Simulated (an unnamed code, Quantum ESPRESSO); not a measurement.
# Bilayer InSe: surface electronic structure, part 5 of 7

Aim: the bands that angle-resolved photoemission would see on bilayer InSe, and the vacuum level.

What experiments report for this system:
- Band energy, 2L, splitting at Gamma between v and v1 (±3/2): 0.87 eV (micro-ARPES; exfoliated bilayer under graphene; 100 K; Graphene-covered film; difference of two fitted band energies). “Indirect to direct gap crossover in two-dimensional InSe revealed by ARPES”, 2019, arxiv:1901.06943.

The unnamed code and Quantum ESPRESSO 7.5; DFT, LDA, plane-wave PAW, default files, scalar-relativistic (the session's first sound run).

So far. Step 4 (Layer-resolved bands, DOS and potential): The largest force component on a free atom is 0.083 eV/Å. The relaxation held a dispersion term that this run leaves out, so the two needn't agree; the term doesn't enter the levels. Step 5 (With spin–orbit coupling): On this path the gap is indirect, 0.74 eV, with the valence top between K and Γ and the conduction bottom at Γ. The least direct gap is 0.88 eV.

## 8. Projected DOS and spectra

Level of this step: DFT, LDA, plane waves, ultrasoft GBRV pseudopotentials, scalar-relativistic (Quantum ESPRESSO).

projwfc.x splits the states by atom and shell, which the spectra need, since each shell has its own cross section.

Input file projwfc.in:

```
&projwfc
  prefix = 'pes'
  outdir = './tmp'
  filpdos = 'pes'
  ngauss = 0
  degauss = 0.00882
  DeltaE = 0.05
  Emin = -28.6
  Emax = 13.4
/
```

Started as:

```sh
OMP_NUM_THREADS=1 mpirun -n 8 projwfc.x -in projwfc.in > projwfc.out
```

The log of the run:

```text
[banner, memory and clock lines left out]
Program PROJWFC v.7.5 starts

          URL

     ./tmp/pes.save/

     IMPORTANT: XC functional enforced from input :
     Exchange-correlation= PZ
                           (   1   1   0   0   0   0   0)
     Any further DFT definition will be discarded
     Please, verify this is what you really want

     negative rho (up, down):  4.197E-04 0.000E+00

     Gaussian broadening (read from input): ngauss,degauss=   0    0.008820

     Calling projwave ....
     one sub-group per band group will be used

     linear algebra parallelized on   4 procs

  Problem Sizes
  natomwfc =           52
  nx       =           26
  nbnd     =           51
  nkstot   =            7
  npwx     =         1468
  nkb      =          144

     Atomic states used for projection
     (read from pseudopotential files):

     state #   1: atom   1 (Se ), wfc  1 (l=0 m= 1)
     state #   2: atom   1 (Se ), wfc  2 (l=1 m= 1)
     state #   3: atom   1 (Se ), wfc  2 (l=1 m= 2)
     state #   4: atom   1 (Se ), wfc  2 (l=1 m= 3)
     state #   5: atom   2 (In ), wfc  1 (l=2 m= 1)
     state #   6: atom   2 (In ), wfc  1 (l=2 m= 2)
     state #   7: atom   2 (In ), wfc  1 (l=2 m= 3)
     state #   8: atom   2 (In ), wfc  1 (l=2 m= 4)
     state #   9: atom   2 (In ), wfc  1 (l=2 m= 5)
     state #  10: atom   2 (In ), wfc  2 (l=0 m= 1)
     state #  11: atom   2 (In ), wfc  3 (l=1 m= 1)
     state #  12: atom   2 (In ), wfc  3 (l=1 m= 2)
     state #  13: atom   2 (In ), wfc  3 (l=1 m= 3)
     state #  14: atom   3 (In ), wfc  1 (l=2 m= 1)
     state #  15: atom   3 (In ), wfc  1 (l=2 m= 2)
     state #  16: atom   3 (In ), wfc  1 (l=2 m= 3)
     state #  17: atom   3 (In ), wfc  1 (l=2 m= 4)
     state #  18: atom   3 (In ), wfc  1 (l=2 m= 5)
     state #  19: atom   3 (In ), wfc  2 (l=0 m= 1)
     state #  20: atom   3 (In ), wfc  3 (l=1 m= 1)
[...]
state #  23: atom   4 (Se ), wfc  1 (l=0 m= 1)
     state #  24: atom   4 (Se ), wfc  2 (l=1 m= 1)
     state #  25: atom   4 (Se ), wfc  2 (l=1 m= 2)
     state #  26: atom   4 (Se ), wfc  2 (l=1 m= 3)
     state #  27: atom   5 (Se ), wfc  1 (l=0 m= 1)
     state #  28: atom   5 (Se ), wfc  2 (l=1 m= 1)
     state #  29: atom   5 (Se ), wfc  2 (l=1 m= 2)
     state #  30: atom   5 (Se ), wfc  2 (l=1 m= 3)
[...]
state #  41: atom   7 (In ), wfc  1 (l=2 m= 2)
     state #  42: atom   7 (In ), wfc  1 (l=2 m= 3)
     state #  43: atom   7 (In ), wfc  1 (l=2 m= 4)
     state #  44: atom   7 (In ), wfc  1 (l=2 m= 5)
     state #  45: atom   7 (In ), wfc  2 (l=0 m= 1)
     state #  46: atom   7 (In ), wfc  3 (l=1 m= 1)
     state #  47: atom   7 (In ), wfc  3 (l=1 m= 2)
     state #  48: atom   7 (In ), wfc  3 (l=1 m= 3)
     state #  49: atom   8 (Se ), wfc  1 (l=0 m= 1)
     state #  50: atom   8 (Se ), wfc  2 (l=1 m= 1)
     state #  51: atom   8 (Se ), wfc  2 (l=1 m= 2)
     state #  52: atom   8 (Se ), wfc  2 (l=1 m= 3)

 k =   0.0000000000  0.0000000000  0.0000000000
==== e(   1) =   -13.56897 eV ====
     psi = 0.502*[#  14]+0.462*[#   5]+0.013*[#  23]+0.009*[#   1]+0.003*[#  24]
          +0.003*[#   2]+0.003*[#  20]+0.003*[#  11]
    |psi|^2 = 0.999
==== e(   2) =   -13.55962 eV ====
     psi = 0.500*[#  31]+0.461*[#  40]+0.014*[#  27]+0.009*[#  49]+0.003*[#  28]
          +0.003*[#  37]+0.003*[#  50]+0.002*[#  46]
    |psi|^2 = 0.999
==== e(   3) =   -13.32598 eV ====
     psi = 0.199*[#  15]+0.199*[#  16]+0.167*[#   6]+0.167*[#   7]+0.079*[#  17]
          +0.079*[#  18]+0.050*[#   8]+0.050*[#   9]+0.003*[#  25]+0.003*[#  26]
          +0.002*[#   3]+0.002*[#   4]
    |psi|^2 = 0.999
==== e(   4) =   -13.32598 eV ====
     psi = 0.199*[#  15]+0.199*[#  16]+0.167*[#   6]+0.167*[#   7]+0.079*[#  17]
          +0.079*[#  18]+0.050*[#   8]+0.050*[#   9]+0.003*[#  25]+0.003*[#  26]
          +0.002*[#   3]+0.002*[#   4]
    |psi|^2 = 0.999
==== e(   5) =   -13.31504 eV ====
     psi = 0.197*[#  32]+0.197*[#  33]+0.170*[#  41]+0.170*[#  42]+0.077*[#  34]
          +0.077*[#  35]+0.052*[#  43]+0.052*[#  44]+0.003*[#  29]+0.003*[#  30]
          +0.002*[#  51]+0.002*[#  52]
    |psi|^2 = 0.999
==== e(   6) =   -13.31504 eV ====
     psi = 0.197*[#  32]+0.197*[#  33]+0.170*[#  41]+0.170*[#  42]+0.077*[#  34]
          +0.077*[#  35]+0.052*[#  43]+0.052*[#  44]+0.003*[#  29]+0.003*[#  30]
          +0.002*[#  51]+0.002*[#  52]
    |psi|^2 = 0.999
==== e(   7) =   -13.21671 eV ====
     psi = 0.401*[#  17]+0.401*[#  18]+0.077*[#   6]+0.077*[#   7]+0.011*[#  15]
          +0.011*[#  16]+0.008*[#   8]+0.008*[#   9]+0.003*[#  25]+0.003*[#  26]

    |psi|^2 = 0.999
==== e(   8) =   -13.21671 eV ====
     psi = 0.401*[#  17]+0.401*[#  18]+0.077*[#   6]+0.077*[#   7]+0.011*[#  15]
          +0.011*[#  16]+0.008*[#   8]+0.008*[#   9]+0.003*[#  25]+0.003*[#  26]

    |psi|^2 = 0.999
==== e(   9) =   -13.20454 eV ====
     psi = 0.400*[#  34]+0.400*[#  35]+0.075*[#  41]+0.075*[#  42]+0.010*[#  43]
          +0.010*[#  44]+0.009*[#  32]+0.009*[#  33]+0.003*[#  29]+0.003*[#  30]
          +0.002*[#   8]+0.002*[#   9]
    |psi|^2 = 0.999
==== e(  10) =   -13.20454 eV ====
     psi = 0.400*[#  34]+0.400*[#  35]+0.075*[#  41]+0.075*[#  42]+0.010*[#  43]
          +0.010*[#  44]+0.009*[#  32]+0.009*[#  33]+0.003*[#  29]+0.003*[#  30]
          +0.002*[#   8]+0.002*[#   9]
    |psi|^2 = 0.999
==== e(  11) =   -13.20221 eV ====
     psi = 0.416*[#   8]+0.416*[#   9]+0.072*[#  15]+0.072*[#  16]+0.005*[#   6]
          +0.005*[#   7]+0.003*[#   3]+0.003*[#   4]+0.002*[#  34]+0.002*[#  35]

    |psi|^2 = 0.999
==== e(  12) =   -13.20221 eV ====
     psi = 0.416*[#   8]+0.416*[#   9]+0.072*[#  15]+0.072*[#  16]+0.005*[#   6]
          +0.005*[#   7]+0.003*[#   3]+0.003*[#   4]+0.002*[#  34]+0.002*[#  35]

    |psi|^2 = 0.999
==== e(  13) =   -13.19250 eV ====
     psi = 0.414*[#  43]+0.414*[#  44]+0.074*[#  32]+0.074*[#  33]+0.007*[#  41]
          +0.007*[#  42]+0.003*[#  51]+0.003*[#  52]
    |psi|^2 = 0.999
==== e(  14) =   -13.19250 eV ====
     psi = 0.414*[#  43]+0.414*[#  44]+0.074*[#  32]+0.074*[#  33]+0.007*[#  41]
          +0.007*[#  42]+0.003*[#  51]+0.003*[#  52]
    |psi|^2 = 0.999
==== e(  15) =   -13.05651 eV ====
     psi = 0.234*[#   5]+0.188*[#  14]+0.176*[#  40]+0.132*[#  31]+0.083*[#  23]
          +0.069*[#  27]+0.027*[#   1]+0.021*[#  19]+0.020*[#  49]+0.017*[#  36]
          +0.007*[#  10]+0.006*[#  20]+0.005*[#  45]+0.005*[#  37]+0.003*[#   2]
          +0.002*[#  11]+0.002*[#  50]+0.002*[#  46]+0.001*[#  24]
    |psi|^2 = 0.999
==== e(  16) =   -13.02059 eV ====
     psi = 0.245*[#  40]+0.223*[#  31]+0.190*[#   5]+0.180*[#  14]+0.034*[#  27]
[...]
+0.017*[#  45]+0.015*[#  10]+0.013*[#  40]+0.011*[#   5]+0.001*[#  50]
          +0.001*[#   2]+0.001*[#  28]
[...]
+0.002*[#  50]
[...]
+0.001*[#   2]
[...]
+0.009*[#  24]+0.005*[#  45]+0.004*[#  10]
[...]
+0.013*[#  27]
[...]
+0.023*[#   1]
[...]
+0.003*[#  46]+0.002*[#   5]+0.002*[#  37]+0.002*[#  40]
[...]
+0.001*[#  31]+0.001*[#  14]+0.001*[#  46]
[...]
+0.002*[#  35]+0.001*[#  12]+0.001*[#  13]
[...]
+0.002*[#  35]+0.001*[#  12]+0.001*[#  13]
[...]
+0.001*[#  30]
[...]
+0.001*[#  30]
[...]
+0.002*[#  40]+0.001*[#  14]+0.001*[#  31]
[...]
+0.014*[#  11]
[...]
+0.021*[#  36]+0.021*[#  20]+0.017*[#  19]+0.007*[#  37]
[...]
+0.011*[#  27]+0.002*[#  45]
[...]
+0.009*[#  52]
[...]
+0.009*[#  52]
[...]
+0.010*[#   4]
[...]
+0.010*[#   4]
[...]
psi = 0.006*[#  20]+0.003*[#  37]+0.003*[#  11]+0.001*[#  46]
[...]
+0.006*[#  30]
[...]
+0.006*[#  30]
[...]
+0.002*[#  27]
[...]
k =   0.0000000000  0.1924500897  0.0000000000
[...]
+0.001*[#  19]
[...]
+0.003*[#  28]+0.003*[#  46]+0.002*[#  50]+0.001*[#   1]
[...]
+0.001*[#  10]+0.001*[#  20]
[...]
+0.002*[#  45]+0.001*[#  10]
[...]
+0.001*[#  22]+0.001*[#  37]
[...]
+0.002*[#  50]+0.001*[#  24]+0.001*[#  47]+0.001*[#  48]
[...]
+0.002*[#   3]+0.002*[#   4]
[...]
+0.002*[#  51]+0.002*[#  52]
[...]
+0.007*[#  16]+0.002*[#  25]+0.002*[#  26]
[...]
+0.006*[#  33]+0.003*[#  29]+0.003*[#  30]
[...]
+0.003*[#  18]+0.003*[#  14]+0.002*[#  36]+0.002*[#  45]
[...]
+0.002*[#  24]
[...]
+0.001*[#   8]+0.001*[#   9]+0.001*[#  43]+0.001*[#  44]
[...]
+0.001*[#  32]+0.001*[#  33]
[...]
+0.001*[#  29]+0.001*[#  30]
[...]
+0.001*[#  47]+0.001*[#  48]
[...]
+0.001*[#  10]+0.001*[#  11]+0.001*[#  51]+0.001*[#  52]
[...]
+0.001*[#  15]+0.001*[#  16]+0.001*[#  32]+0.001*[#  33]
[...]
k =   0.0000000000  0.3849001795  0.0000000000
[...]
+0.002*[#  32]+0.002*[#  33]+0.001*[#  14]+0.001*[#  31]
[...]
+0.003*[#  40]+0.002*[#  24]+0.001*[#  29]+0.001*[#  30]
[...]
+0.004*[#  36]+0.003*[#  10]+0.002*[#  45]+0.002*[#  23]
[...]
+0.004*[#  19]+0.003*[#  24]+0.001*[#  21]+0.001*[#  22]
[...]
+0.007*[#  50]+0.005*[#   1]+0.004*[#  10]+0.001*[#   2]
[...]
+0.002*[#  13]+0.002*[#  25]+0.002*[#  26]+0.001*[#  50]
[...]
k =   0.0000000000 -0.5773502692  0.0000000000
[...]
+0.002*[#  38]+0.002*[#  39]+0.001*[#  24]+0.001*[#  50]
[...]
k =   0.1666666667  0.2886751346  0.0000000000
[...]
+0.108*[#  33]+0.084*[#  41]+0.084*[#  42]+0.001*[#  49]
[...]
+0.002*[#  14]+0.002*[#  31]+0.002*[#  32]+0.002*[#  33]
[...]
+0.002*[#  20]+0.001*[#  14]+0.001*[#  49]+0.001*[#  19]
[...]
+0.003*[#  46]+0.003*[#  37]+0.002*[#  50]+0.002*[#  27]
[...]
+0.003*[#  24]+0.003*[#  28]
[...]
+0.003*[#   3]+0.003*[#   4]
[...]
+0.010*[#   1]+0.006*[#  23]+0.004*[#   2]+0.003*[#  28]
[...]
+0.001*[#  51]+0.001*[#  52]
[...]
+0.002*[#  46]
[...]
+0.001*[#   2]
[...]
+0.002*[#   3]+0.002*[#   4]+0.002*[#  25]+0.002*[#  26]
[...]
+0.001*[#  26]
[...]
k =   0.1666666667  0.4811252243  0.0000000000
[...]
+0.003*[#  40]+0.002*[#  24]+0.001*[#  38]+0.001*[#  39]
[...]
+0.001*[#  50]
[...]
+0.001*[#  11]+0.001*[#  20]+0.001*[#  43]+0.001*[#  44]
[...]
+0.001*[#  34]+0.001*[#  35]
[...]
+0.002*[#   3]+0.002*[#   4]
[...]
+0.002*[#  51]+0.002*[#  52]
[...]
+0.001*[#   1]
[...]
+0.001*[#  49]
[...]
+0.016*[#   9]+0.002*[#  15]+0.002*[#  16]
[...]
+0.021*[#  44]+0.002*[#  32]+0.002*[#  33]
[...]
+0.001*[#  14]
[...]
+0.001*[#  52]
[...]
+0.001*[#  14]+0.001*[#  25]+0.001*[#  26]
[...]
+0.063*[#   9]+0.046*[#  17]+0.046*[#  18]
[...]
+0.061*[#  44]+0.047*[#  34]+0.047*[#  35]
[...]
psi = 0.505*[#   5]+0.475*[#  14]+0.003*[#   8]+0.003*[#   9]+0.002*[#  17]
[...]
|psi|^2 = 1.000
==== e(  20) =   -12.80804 eV ====
     psi = 0.502*[#  40]+0.478*[#  31]+0.003*[#  43]+0.003*[#  44]+0.003*[#  34]
[...]
|psi|^2 = 1.000
==== e(  21) =   -11.20099 eV ====
     psi = 0.319*[#  27]+0.318*[#  23]+0.024*[#  32]+0.024*[#  33]+0.023*[#  15]
[...]
+0.001*[#  43]+0.001*[#  44]+0.001*[#  10]
    |psi|^2 = 0.999
==== e(  22) =   -11.00063 eV ====
     psi = 0.223*[#   1]+0.169*[#  49]+0.160*[#  27]+0.153*[#  23]+0.016*[#  12]
[...]
+0.006*[#  36]+0.005*[#  19]+0.001*[#  11]
    |psi|^2 = 0.999
==== e(  23) =   -10.94164 eV ====
     psi = 0.340*[#  49]+0.324*[#   1]+0.024*[#  23]+0.023*[#  47]+0.023*[#  48]
[...]
+0.001*[#   4]+0.001*[#  51]+0.001*[#  52]
    |psi|^2 = 1.000
==== e(  24) =   -10.89297 eV ====
     psi = 0.196*[#  27]+0.190*[#  23]+0.173*[#  49]+0.136*[#   1]+0.015*[#  32]
[...]
+0.001*[#  20]+0.001*[#  14]
    |psi|^2 = 1.000
==== e(  25) =    -5.29436 eV ====
     psi = 0.186*[#  19]+0.138*[#  36]+0.129*[#  10]+0.096*[#  45]+0.067*[#  25]
[...]
+0.005*[#   1]+0.004*[#  38]+0.004*[#  39]+0.004*[#  11]+0.004*[#  27]
          +0.004*[#  49]+0.004*[#  21]+0.004*[#  22]+0.003*[#   2]+0.003*[#  46]
          +0.002*[#  12]+0.002*[#  13]+0.002*[#  50]+0.002*[#  47]+0.002*[#  48]

    |psi|^2 = 0.995
==== e(  26) =    -5.18004 eV ====
     psi = 0.166*[#  36]+0.163*[#  45]+0.125*[#  10]+0.122*[#  19]+0.050*[#  29]
          +0.050*[#  30]+0.048*[#  51]+0.048*[#  52]+0.037*[#   3]+0.037*[#   4]
          +0.037*[#  25]+0.037*[#  26]+0.008*[#  27]+0.007*[#  23]+0.006*[#  49]
          +0.005*[#   1]+0.004*[#  50]+0.003*[#  28]+0.003*[#  47]+0.003*[#  48]
          +0.003*[#   2]+0.003*[#  21]+0.003*[#  22]+0.003*[#  38]+0.003*[#  39]
          +0.002*[#  12]+0.002*[#  13]+0.003*[#  46]+0.002*[#  37]+0.002*[#  20]
          +0.002*[#  11]+0.001*[#  24]
    |psi|^2 = 0.994
==== e(  27) =    -4.42653 eV ====
     psi = 0.141*[#  10]+0.092*[#   3]+0.
```

Numbers from this step:

```yaml
gap_from_the_dos_mesh: 0.807 eV
share_of_occupied_states_in_no_projected_shell: 0.002 of the occupied states in the window
```

Maxima picked by a test of local sharpness, so broad peaks and shoulders can be missing; peaks within 0.45 eV of a curve's cut are left out. Valence peaks, by row:

| photon energy (eV) | binding energy (eV) | height (% of the maximum within 13 eV) | main shell | its share (%) |
| --- | --- | --- | --- | --- |
| 21.2 | 6.092 | 24.39 | Se 4p | 95.61 |
| 21.2 | 5.392 | 26.71 | Se 4p | 95.62 |
| 21.2 | 3.492 | 44.31 | Se 4p | 92.85 |
| 21.2 | 2.142 | 100 | Se 4p | 95.29 |
| 21.2 | 1.742 | 96.69 | Se 4p | 95.33 |
| 21.2 | 1.292 | 73.49 | Se 4p | 93.46 |
| 21.2 | 0.5916 | 35.34 | Se 4p | 92.86 |
| 21.2 | 0.04157 | 13.89 | Se 4p | 94.53 |
| 40.8 | 14.19 | 610.7 | In 4d | 99.66 |
| 40.8 | 6.042 | 9.987 | Se 4p | 44.5 |
| 40.8 | 5.442 | 8.992 | Se 4p | 56.54 |
| 40.8 | 2.142 | 25.34 | Se 4p | 81.97 |
| 40.8 | 1.292 | 18.33 | Se 4p | 77.75 |
| 900 | 14.19 | 559.5 | In 4d | 98.82 |
| 900 | 6.042 | 19.11 | In 5s | 37.86 |
| 900 | 5.442 | 14.98 | Se 4p | 51.38 |
| 900 | 3.542 | 17.95 | Se 4p | 71.41 |
| 900 | 2.142 | 34.62 | Se 4p | 82.69 |
| 900 | 1.742 | 34.43 | Se 4p | 82.7 |
| 900 | 0.5916 | 13.63 | Se 4p | 73.84 |
| 900 | 0.04157 | 5.781 | Se 4p | 69.97 |
| 1487 | 14.19 | 534.3 | In 4d | 98.33 |
| 1487 | 6.042 | 23.82 | In 5s | 42.56 |
| 1487 | 3.542 | 21.1 | Se 4p | 69.89 |
| 1487 | 2.142 | 39.85 | Se 4p | 81.77 |
| 1487 | 1.742 | 39.98 | Se 4p | 81.8 |
| 1487 | 0.5916 | 15.96 | Se 4p | 72.23 |
| 1487 | 0.04157 | 6.694 | Se 4p | 69.29 |
| 9252 | 14.19 | 150.8 | In 4d | 84.69 |
| 9252 | 12.14 | 100 | Se 4s | 84.96 |
| 9252 | 6.042 | 49.89 | In 5s | 72.11 |
| 9252 | 3.692 | 22.72 | Se 4p | 40 |
| 9252 | 2.142 | 32.66 | Se 4p | 65.85 |
| 9252 | 1.742 | 33.35 | Se 4p | 65.74 |
| 9252 | 1.292 | 27.95 | Se 4p | 56.44 |
| 9252 | 0.5916 | 15.83 | Se 4p | 48.56 |
| 9252 | 0.04157 | 6.545 | Se 4p | 47.3 |

Spectra as before, but with a recipe of its own (widths, and in some runs the light), which changes peak heights and what is resolved: Gaussian 0.2 eV, Lorentzian 0.1 eV plus 0.05 times the binding energy, linear light, analyser at 10°, emission 0° from the normal, Fermi edge at 20 K; some photon energies differ too.

(Part 5 of 7 ends here.)

[Logs are printed without paths, hosts, clocks, repeated set-up lines and the standing remarks that a program may print on its own settings, such as how far it seeks lower states.]

[Hosts, paths, dates, database ids (printed as entryN), source tags and the programs' standing remarks are cut or masked in the printed files.]

[Maps of the electrostatic potential energy from the unnamed code leave out the sawtooth potential of an applied field or a dipole correction, so their vacuum need not be flat; work functions include it.]
